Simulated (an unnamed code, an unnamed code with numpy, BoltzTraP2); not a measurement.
# PbSe: Seebeck coefficient, 600 K against p-type doping, fitted and tested on a withheld row

System: PbSe, 2 Pb and 2 Se in the cell, space group Fmm2. Cell as run: a = 12.369, b = 4.278, c = 12.369 Å, angles 80.0, 19.9, 80.0°, 4 atoms. From the study “Band extrema and thermoelectric coefficients of PbSe”.

Method: DFT LDA, scalar-relativistic, plane waves, PAW (unnamed code). Settings shared by all rows: cutoff 420 eV. Semilocal functionals usually give gaps that are too small, and light masses that are too light along with them. Spin–orbit coupling is left out, which can shift and split bands of the heavier elements.

Boltzmann transport in rigid bands with a constant relaxation time, without phonon drag. Mean of the diagonal.

Results; the value marked ? is withheld:

| p-type doping (cm⁻³) | Seebeck coefficient, 600 K (μV/K) |
| --- | --- |
| 1.000e17 | ? |
| 1.000e18 | 501.9 |
| 3.000e18 | 407.7 |
| 1.000e19 | 304.4 |
| 3.000e19 | 211.2 |
| 1.000e20 | 116.6 |
| 3.000e20 | 70.7 |
| 1.000e21 | 95.5 |

Q: Fit the rows given and predict the Seebeck coefficient, 600 K at p-type doping = 1.000e17 cm⁻³.

**Law.** For a non-degenerate semiconductor the Seebeck coefficient moves by (k/e) ln 10 = 198 μV/K for each decade of carriers, a straight line in log10 n. Only rows with |S| over 200 μV/K (a picked bound, near the onset of degeneracy) and past any maximum of |S| are used. In symbols, S = c0 + c1 log10 n, with Seebeck coefficient, 600 K in μV/K.

**Fit.** Least squares on 4 rows: the means are 18.7385 for log10 n and 356.3 for the value; the sums about the means are Sxx = 1.22753 and Sxy = -241.695. So c1 = Sxy/Sxx = -196.895 and c0 = 356.3 − c1 × 18.7385 = 4045.83.

| p-type doping (cm⁻³) | log10 n | computed | fit | computed − fit |
| --- | --- | --- | --- | --- |
| 1.000e18 | 18 | 501.9 | 501.72 | 0.18 |
| 3.000e18 | 18.477 | 407.7 | 407.80 | -0.10 |
| 1.000e19 | 19 | 304.4 | 304.82 | -0.42 |
| 3.000e19 | 19.477 | 211.2 | 210.91 | 0.29 |

The slope is -197 μV/K a decade, 99 % of the non-degenerate 198.

**Prediction.** At p-type doping = 1.000e17 cm⁻³, log10 n = 17, so the law predicts 698.61 μV/K. The computed value is 670.2 μV/K, 28.41 below the prediction (4.1 % of it). The row lies beyond the fitted rows, so this is an extrapolation. The miss is 100 times the rms residual of the fit, 0.28.

So the prediction fails: the law follows the fitted rows but not this one.

Measured cost of this study's runs, whether or not they are used above (unnamed code, LDA, PbSe, 4 atoms, cutoff 420 eV), all on 2 threads of Intel Xeon Platinum 8488C (Sapphire Rapids), shared host:

| run | k-mesh | dense mesh | runs | wall time |
| --- | --- | --- | --- | --- |
| SCF | 4×4×4 | – | 1 | 3.4 s |
| cell relaxation | 6×6×6 | – | 2 | 32 to 74 s each |
| SCF, dense-mesh levels and bands, from a saved state | 6×6×6 | 12×12×12 | 1 | 67 s |
| SCF and states at listed k-points, from a saved state | 6×6×6 | – | 3 | 20 to 42 s each |

[Hosts, paths, dates, database ids (printed as entryN), source tags and the programs' standing remarks are cut or masked in the printed files.]
